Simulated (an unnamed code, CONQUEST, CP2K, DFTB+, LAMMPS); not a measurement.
## DFTB+ on Mg2+ triflate in trimethyl phosphate and diglyme at 340 K (131 atoms): settings against a plane-wave reference

How do the settings of DFTB+ change the result for Mg2+ triflate in trimethyl phosphate and diglyme at 340 K (131 atoms)? A plane-wave run serves as the yardstick.

Main program and level: DFTB+ 25.1; the method is named at each step.

### 1. The starting structure

The cell holds 131 atoms: 26 C, 28 O, 64 H, 4 P, 2 S, 6 F and 1 Mg. Its edges and angles: a = 11.605 Å, b = 11.605 Å, c = 11.605 Å, α = 90.0°, β = 90.0°, γ = 90.0°. 4 trimethyl phosphate, 2 diglyme, 1 Mg2+, 2 triflate placed at random, at 1.22 g/cm³; overlaps pushed apart, then 10 ps at 550 K with divalent ions of Li, Roberts, Chakravorty and Merz (J. Chem. Theory Comput. 9, 2733 (2013)); MMFF94 bonds, angles, torsions, charges and radii (Halgren, J. Comput. Chem. 17, 490 (1996)) in harmonic and 12-6 forms; charges of ions scaled by 0.8. Snapshot after 30 ps at 340 K and fixed volume.

The yardstick, on the same geometry:

```
method                                           : Kohn-Sham DFT, PBE, PAW, plane waves (unnamed code); cutoff 420 eV, Γ point, fermi-dirac smearing of 0.05 eV; PAW set soft_2
r.m.s. force component                           : 1.033 eV/Å
longest force                                    : 5.382 eV/Å
pressure                                         : 1.098 GPa
gap (highest filled to lowest empty level) : 4.3 eV
SCF cycles                                       : 10
time                                             : 9.5 s on 4 threads of Intel Xeon 6975P-C (Granite Rapids), shared host
CPU time                                         : 35 s
```

### 2. GFN1-xTB

Method: GFN1-xTB tight binding, diagonalisation.

Contents of dftb_in.hsd:

```
Geometry = GenFormat {
  <<< geo.gen
}
Driver = {}
Hamiltonian = xTB {
  Method = "GFN1-xTB"
  SccTolerance = 1e-06
  MaxSccIterations = 300
  Mixer = Broyden { MixingParameter = 0.2 }
  Filling = Fermi { Temperature [K] = 580 }
  KPointsAndWeights = { 0.0 0.0 0.0 1.0 }
}
Analysis {
  PrintForces = Yes
  MullikenAnalysis = Yes
}
ParserOptions { ParserVersion = 14 }
```

Contents of geo.gen:

```
131 F
C O H P S F Mg
1 1 0.12634 0.57929 0.40065
2 2 0.06073 0.61378 0.29312
3 1 0.10107 0.73263 0.25421
4 1 0.18339 0.72438 0.15786
5 2 0.24105 0.83160 0.13412
6 1 0.34252 0.83157 0.19976
7 1 0.41149 0.93719 0.16543
8 2 0.52303 0.93430 0.22205
9 1 0.60687 0.00887 0.16620
10 3 0.21759 0.59634 0.38698
11 3 0.10782 0.49043 0.41792
12 3 0.09840 0.64262 0.46688
13 3 0.13562 0.78287 0.32087
14 3 0.01975 0.76707 0.22987
15 3 0.23957 0.64837 0.17894
16 3 0.12470 0.70912 0.08065
17 3 0.32020 0.81387 0.29305
18 3 0.40328 0.76236 0.17836
19 3 0.42682 0.93020 0.07551
20 3 0.36845 0.01669 0.18999
21 3 0.60869 0.99223 0.07294
22 3 0.69110 0.00071 0.19740
23 3 0.56991 0.09130 0.18779
24 1 0.99482 0.00365 0.05651
25 2 0.96182 0.95750 0.16710
26 1 0.96592 0.04676 0.24940
27 1 0.93812 0.99520 0.37197
28 2 0.99003 0.06942 0.45676
29 1 0.98190 0.02428 0.57533
30 1 0.87667 0.06153 0.63149
31 2 0.86283 0.02970 0.74641
32 1 0.81826 0.91559 0.75832
33 3 0.99990 0.93988 0.98400
34 3 0.07791 0.04677 0.06415
35 3 0.93833 0.07929 0.03836
36 3 0.91312 0.12035 0.23841
37 3 0.05554 0.07824 0.24223
38 3 0.98083 0.91529 0.38527
39 3 0.85247 0.98397 0.39408
40 3 0.99918 0.93200 0.57240
41 3 0.05224 0.06262 0.62401
42 3 0.80259 0.01325 0.58660
43 3 0.86460 0.15651 0.62097
44 3 0.83056 0.89276 0.85096
45 3 0.72522 0.90690 0.74433
46 3 0.87033 0.85070 0.70605
47 1 0.74353 0.31892 0.42422
48 2 0.77810 0.42656 0.46978
49 4 0.67491 0.50640 0.51592
50 2 0.57877 0.44768 0.58506
51 2 0.62578 0.57350 0.39850
52 1 0.52467 0.63806 0.41577
53 2 0.73347 0.60619 0.59102
54 1 0.82601 0.67751 0.54472
55 3 0.68285 0.29390 0.48966
56 3 0.69860 0.33089 0.34274
[... 75 atom lines left out ...]
0.0 0.0 0.0
11.60494 0.00000 0.00000
0.00000 11.60494 0.00000
0.00000 0.00000 11.60494
```

The run is started by

```bash
$ OMP_NUM_THREADS=1 dftb+ > output.txt
```

What it wrote:

```text
Reading input file 'dftb_in.hsd'
Parser version: 14
--------------------------------------------------------------------------------
Processed input in HSD format written to 'dftb_pin.hsd'
Starting initialization...
--------------------------------------------------------------------------------
WARNING!
-> Dipole printed for extended system : value printed is not well defined
Mode:                        Static calculation
Self consistent charges:     Yes
SCC-tolerance:                 0.100000E-05
Max. scc iterations:                    300
Shell resolved Hubbard:      Yes
Spin polarisation:           No
Nr. of up electrons:           206.000000
Nr. of down electrons:         206.000000
Periodic boundaries:         Yes
Electronic solver:           Relatively robust
Mixer:                       Broyden mixer
Mixing parameter:                  0.200000
Nr. of chrg. vec. in memory:            300
Max. SCC-cycles:                        300
tblite library version:      0.3.0
-> parametrization:          GFN1-xTB
-> repulsion:                Yes
-> dispersion:               Yes
-> halogen bonding:          Yes
-> electrostatics:           Yes
   -> isotropic:             Yes
   -> anisotropic:           No
   -> third-order:           Yes
Electronic temperature:              0.183675E-02 H      0.499806E-01 eV
Initial charges:             Set automatically (system chrg:   0.000E+00)
Included shells:             C:  s, p
                             O:  s, p
                             H:  s, s2
                             P:  s, p, d
                             S:  s, p, d
                             F:  s, p
                            Mg:  s, p
K-points and weights:           1:  0.000000  0.000000  0.000000     1.000000
K-points in absolute space:     1:  0.000000  0.000000  0.000000
Extra options:
                             Mulliken analysis
                             Force calculation
Force type                   original
--------------------------------------------------------------------------------
***  Geometry step: 0
 iSCC Total electronic   Diff electronic      SCC error
    1   -0.26389819E+03    0.00000000E+00    0.20131501E+01
    2   -0.27173181E+03   -0.26389819E+03    0.15825469E+01
    3   -0.27222354E+03   -0.78336168E+01    0.88043528E+00
    4   -0.27246286E+03   -0.49173520E+00    0.59869865E+00
    5   -0.27269341E+03   -0.23932207E+00    0.21437914E+00
    6   -0.27273801E+03   -0.23054850E+00    0.61242717E-01
    7   -0.27274637E+03   -0.44600358E-01    0.50149661E-01
    8   -0.27275774E+03   -0.83585301E-02    0.13064621E-01
    9   -0.27275752E+03   -0.11366543E-01    0.90808257E-02
   10   -0.27275770E+03    0.22030963E-03    0.66693363E-02
   11   -0.27275786E+03   -0.18392716E-03    0.29424304E-02
   12   -0.27275786E+03   -0.15666233E-03    0.17890301E-02
   13   -0.27275786E+03    0.66800771E-06    0.43648412E-03
   14   -0.27275786E+03   -0.38290815E-05    0.31579460E-03
   15   -0.27275786E+03   -0.53351835E-06    0.12164682E-03
   16   -0.27275786E+03   -0.33486288E-07    0.66268443E-04
   17   -0.27275786E+03   -0.78051130E-08    0.20336250E-04
   18   -0.27275786E+03   -0.22171776E-08    0.59803639E-05
   19   -0.27275786E+03   -0.77466211E-09    0.31854990E-05
>> Charges saved for restart in charges.bin
   20   -0.27275786E+03   -0.43712589E-10    0.63309003E-06
Total Energy:                     -271.1719316060 H        -7378.9637 eV
Extrapolated to 0K:               -271.1719316060 H        -7378.9637 eV
Total Mermin free energy:         -271.1719316060 H        -7378.9637 eV
Force related energy:             -271.1719316060 H        -7378.9637 eV
Volume:                              0.105469E+05 au^3   0.156289E+04 A^3
Pressure:                           -0.346985E-04 au    -0.102086E+10 Pa
```

detailed.out:

```text
Fermi distribution function
Calculation with static geometry
********************************************************************************
 iSCC Total electronic   Diff electronic      SCC error
   20   -0.27275786E+03   -0.43712589E-10    0.63309003E-06
********************************************************************************
 Total charge:    -0.00000000
 Atomic gross charges (e)
 Atom           Charge
    1       0.15669535
    2      -0.50421180
    3       0.15575607
    4       0.18164975
    5      -0.46853117
    6       0.19539110
    7       0.18583569
    8      -0.48724525
    9       0.14913658
   10       0.03632224
   11       0.05023343
   12       0.00648096
[...]
127       0.65086302
  128      -0.21743280
  129      -0.23951285
  130      -0.23221762
  131       0.87441090
Fermi level:                        -0.3668664834 H           -9.9829 eV
Band energy:                      -258.5341426581 H        -7035.0720 eV
TS:                                  0.0000000000 H            0.0000 eV
Band free energy (E-TS):          -258.5341426581 H        -7035.0720 eV
Extrapolated E(0K):               -258.5341426581 H        -7035.0720 eV
Input / Output electrons (q):    412.0000000000    412.0000000000
Energy H0:                        -273.7341758953 H        -7448.6859 eV
Energy SCC:                          0.9763144186 H           26.5669 eV
Total Electronic energy:          -272.7578614767 H        -7422.1190 eV
Repulsive energy:                    1.7511906841 H           47.6523 eV
Halogen correction energy:           0.0000000000 H            0.0000 eV
Total energy:                     -271.1719316060 H        -7378.9637 eV
Extrapolated to 0:                -271.1719316060 H        -7378.9637 eV
Total Mermin free energy:         -271.1719316060 H        -7378.9637 eV
Force related energy:             -271.1719316060 H        -7378.9637 eV
Non-constrained calculation
SCC converged
Total Forces
    1     -0.023756574585      0.040437659455     -0.037344824604
    2      0.053030268941      0.029603902246      0.028310859177
    3     -0.044252140262     -0.051881963580      0.020570703202
    4     -0.015243244261     -0.011373312320     -0.044996751258
    5     -0.001447443165     -0.033575167911      0.009828728536
    6      0.016114503498     -0.001790107676      0.018970505643
    7      0.019902997518      0.008097734547      0.040037692184
    8      0.005896501993     -0.015253343311     -0.012902270345
    9     -0.054446441417     -0.005803013574     -0.004185070416
   10      0.002744849327     -0.007797718732     -0.002684410925
   11     -0.002979920681     -0.005834122322      0.003355957059
[...]
127     -0.024510464356     -0.049092957866      0.005014042945
  128      0.005582961446      0.038054899022     -0.023140121505
  129     -0.004136746913      0.029282575018      0.026867389130
  130      0.033741506633     -0.005468168538     -0.000855714283
  131     -0.005749877901     -0.001626852658     -0.010785982311
Total stress tensor
     -0.000019930917     -0.000008857332      0.000009908144
     -0.000008857332     -0.000038109479      0.000010975503
      0.000009908144      0.000010975503     -0.000046055053
Total lattice derivs
      0.009585411306      0.004259772572     -0.004765141227
      0.004259772572      0.018328059376     -0.005278467901
     -0.004765141227     -0.005278467901      0.022149338377
Maximal derivative component:        0.810322E-01 au
Volume:                              0.105469E+05 au^3
Pressure:                           -0.346985E-04 au    -0.102086E+10 Pa
Warning: dipole moment is not defined absolutely!
Dipole moment:   -0.52844075   -1.12577970   -6.19068815 au
Dipole moment:   -1.34316252   -2.86144681  -15.73516101 Debye
```

Banners, paths, timers and routine set-up lines are dropped from the logs unmarked, and long logs keep their key lines alone; longer cuts are marked.

Compared with the plane-wave run:

* r.m.s. force component: 1.038 eV/Å
* r.m.s. difference of force components: 261.2 meV/Å
* longest difference of force vectors: 1257 meV/Å
* force difference over r.m.s. force: 25.27 %
* slope of forces against the reference's: 0.9722
* correlation of force components: 0.9682
* gap (highest filled to lowest empty level): 3.918 eV
* gap difference: -0.3823 eV
* pressure: -1.021 GPa
* pressure difference: -2.119 GPa

Length of the force difference by element (eV/Å):

```tsv
element	atoms	mean	most
C	26	0.38	0.69
F	6	0.81	0.97
H	64	0.16	0.30
Mg	1	0.71	0.71
O	28	0.66	1.3
P	4	0.67	0.76
S	2	0.33	0.47
```

Levels nearest the highest filled one (eV from it): -1.26, -1.23, -1.17, -1.09, -1.06, -0.91, -0.80, -0.66, -0.33, -0.15, -0.08, 0.00, 3.92, 5.92, 6.51, 6.68, 6.88, 7.04, 7.17, 7.20, 7.23, 7.33, 7.44, 7.53.

Local excerpt of 9 atoms (numbers count through the whole input) about H77, which bears the longest force; x, y, z are measured from there.

```tsv
atom	x	y	z	distance (Å)	bonds	Mulliken charge (e)	Fx	Fy	Fz (eV/Å)
H77	0.00	0.00	0.00	0.00	1	0.07	4.17	3.18	-1.09
C69	-0.76	-0.52	0.32	0.98	4	0.17	-2.46	-3.44	-0.04
H75	-0.49	-1.51	-0.08	1.59	1	0.06	-0.73	-0.22	0.23
H76	-0.85	-0.55	1.39	1.71	1	0.03	-0.44	0.10	0.54
O68	-1.93	-0.04	-0.36	1.97	2	-0.33	-0.52	-0.14	0.58
H114	0.60	2.00	1.27	2.44	1	0.05	-0.42	-0.46	-0.56
P66	-1.82	1.42	-1.01	2.52	4	0.54	0.53	0.29	0.78
O67	-0.72	1.41	-2.02	2.57	2	-0.37	-0.72	1.13	1.00
O70	-1.62	2.44	0.27	2.94	2	-0.34	-0.39	-0.80	-1.23
```

Forces lie 25 % from the reference's.

### 3. DFTB 3ob-3-1

Method: third-order SCC-DFTB tight binding, 3ob-3-1 parameters, diagonalisation.

The folder slako/ holds the set 3ob-3-1.

dftb_in.hsd, as its differences from that of step 2:

```diff
@@ -4,4 +4,29 @@
 Driver = {}
-Hamiltonian = xTB {
-  Method = "GFN1-xTB"
+Hamiltonian = DFTB {
+  Scc = Yes
+  SlaterKosterFiles = Type2FileNames {
+    Prefix = "slako/"
+    Separator = "-"
+    Suffix = ".skf"
+  }
+  MaxAngularMomentum {
+    C = "p"
+    O = "p"
+    H = "s"
+    P = "d"
+    S = "d"
+    F = "p"
+    Mg = "p"
+  }
+  ThirdOrderFull = Yes
+  HCorrection = Damping { Exponent = 4.0 }
+  HubbardDerivs {
+    C = -0.1492
+    O = -0.1575
+    H = -0.1857
+    P = -0.14
+    S = -0.11
+    F = -0.1623
+    Mg = -0.02
+  }
   SccTolerance = 1e-06
```

geo.gen is that of step 2.

The run is started by

```bash
$ OMP_NUM_THREADS=1 dftb+ > output.txt
```

What it wrote:

```text
Reading input file 'dftb_in.hsd'
Parser version: 14
--------------------------------------------------------------------------------
Reading SK-files:
./slako/C-C.skf
./slako/C-O.skf
./slako/C-H.skf
./slako/C-P.skf
./slako/C-S.skf
./slako/C-F.skf
./slako/C-Mg.skf
./slako/O-O.skf
[... lines left out ...]
WARNING!
[... lines left out ...]
 iSCC Total electronic   Diff electronic      SCC error
[... lines left out ...]
    2   -0.20160032E+03   -0.20140914E+03    0.13153089E+01
    3   -0.20178491E+03   -0.19117974E+00    0.29683917E+00
[...]
13   -0.20179744E+03    0.58179239E-10    0.40728890E-05
>> Charges saved for restart in charges.bin
   14   -0.20179744E+03   -0.12241230E-09    0.29323483E-06
Total Energy:                     -200.2603296897 H        -5449.3608 eV
Extrapolated to 0K:               -200.2603296897 H        -5449.3608 eV
Total Mermin free energy:         -200.2603296897 H        -5449.3608 eV
Force related energy:             -200.2603296897 H        -5449.3608 eV
Volume:                              0.105469E+05 au^3   0.156289E+04 A^3
Pressure:                            0.509642E-04 au     0.149942E+10 Pa
```

detailed.out:

```text
Fermi distribution function
Calculation with static geometry
********************************************************************************
 iSCC Total electronic   Diff electronic      SCC error
   14   -0.20179744E+03   -0.12241230E-09    0.29323483E-06
[... lines left out ...]
Fermi level:                        -0.0351782432 H           -0.9572 eV
[... lines left out ...]
Band free energy (E-TS):          -193.3941122295 H        -5262.5215 eV
[... lines left out ...]
Total energy:                     -200.2603296897 H        -5449.3608 eV
[... lines left out ...]
Total Mermin free energy:         -200.2603296897 H        -5449.3608 eV
[... lines left out ...]
SCC converged
Total Forces
[... lines left out ...]
      0.000063002311     -0.000006244537      0.000012751117
     -0.000006244537      0.000047248317      0.000000021623
      0.000012751118      0.000000021624      0.000042641828
Total lattice derivs
     -0.030299813327      0.003003196282     -0.006132417283
      0.003003196149     -0.022723216755     -0.000010399307
     -0.006132417578     -0.000010399475     -0.020507810136
Maximal derivative component:        0.785965E-01 au
Volume:                              0.105469E+05 au^3
Pressure:                            0.509642E-04 au     0.149942E+10 Pa
Warning: dipole moment is not defined absolutely!
Dipole moment:   -1.34652203    0.35036175    0.84899612 au
Dipole moment:   -3.42251790    0.89053082    2.15793306 Debye
```

Numbers from this run, and their distance from the reference:

- r.m.s. force component: 0.9788 eV/Å
- r.m.s. difference of force components: 282.9 meV/Å
- longest difference of force vectors: 1341 meV/Å
- force difference over r.m.s. force: 27.38 %
- slope of forces against the reference's: 0.9111
- correlation of force components: 0.9619
- gap (highest filled to lowest empty level): 9.009 eV
- gap difference: 4.709 eV
- pressure: 1.499 GPa
- pressure difference: 0.4013 GPa

Against the first run (25 %), the force difference from the reference is 27 % (14 SCF steps against 20).

### 4. All runs compared

Differences are against the plane-wave reference, forces as r.m.s. over components; share is that over the reference's r.m.s. force, slope the least-squares factor from reference forces to these. Total energies of different programs have different zeros and aren't compared.

```tsv
run	Δ force, r.m.s. (meV/Å)	share (%)	slope	Δ pressure (GPa)	Δ gap (eV)	cores	CPU time	memory (GiB)
reference	-	-	-	-	-	4	35 s	2.0
DFTB+ GFN1-xTB	261	25.3	0.972	-2.12	-0.382	1	-	-
DFTB+ DFTB 3ob-3-1	283	27.4	0.911	0.401	4.71	1	-	-
```

CPU time is summed over cores on a shared host, where runs went side by side, so it is rough. Memory under MPI is the largest rank's times the ranks.

Mean charges by element (e), by run and scheme:

```tsv
run	scheme	C	O	H	P	S	F
reference	Löwdin	-0.11	-0.59	+0.20	+2.13	+2.32	-0.22
DFTB+ GFN1-xTB	Mulliken	+0.21	-0.39	+0.04	+0.54	+0.57	-0.23
DFTB+ DFTB 3ob-3-1	Mulliken	+0.13	-0.48	+0.06	+1.26	+1.10	-0.32
```

The reference's Löwdin charges lack the electrons that the projection spills, 0.050 e an atom on average.

### 5. Outcome

- nearest in forces: DFTB+ GFN1-xTB, 25 %

What this shows: Tight binding differs by 25 % (DFTB+ GFN1-xTB) to 27 % (DFTB+ DFTB 3ob-3-1); it is another model, with fitted parameters of its own, and the xTB methods hold dispersion. Of the electronic-structure runs, DFTB+ GFN1-xTB comes nearest, at 25 %; its pressure misses by -2.1 GPa. Charges hang on model, scheme and program or settings: among these rows the mean for C runs from -0.11 to +0.21 e, even in sign. Periodic xTB results under one method name differ between programs and library versions (DFTB+ here holds tblite 0.3). The network of contacts between molecules at the start is that of the classical potential that made the cell, and needn't be the one that DFT or experiment would give. The reference's PBE has no dispersion term, which matters for the binding between molecules or layers. The density was typed from a rule of thumb and may lie off the real one at this temperature. The electronic-structure runs sample only Γ, in a cell whose shortest periodic width is 12 Å.

[Also dropped from logs without a mark: logging warnings of Python, and SIESTA's first energy breakdown and zero terms.]

[Logs are printed without paths, hosts, clocks, repeated set-up lines and the standing remarks that a program may print on its own settings, such as how far it seeks lower states.]

[Hosts, paths, dates, database ids (printed as entryN), source tags and the programs' standing remarks are cut or masked in the printed files.]

[The MMFF94 radii named for the starting cell were scaled by 0.96; in molecules described by MMFF94, hydrogen bound to N, O or S took a small fixed 12-6 site in their place.]
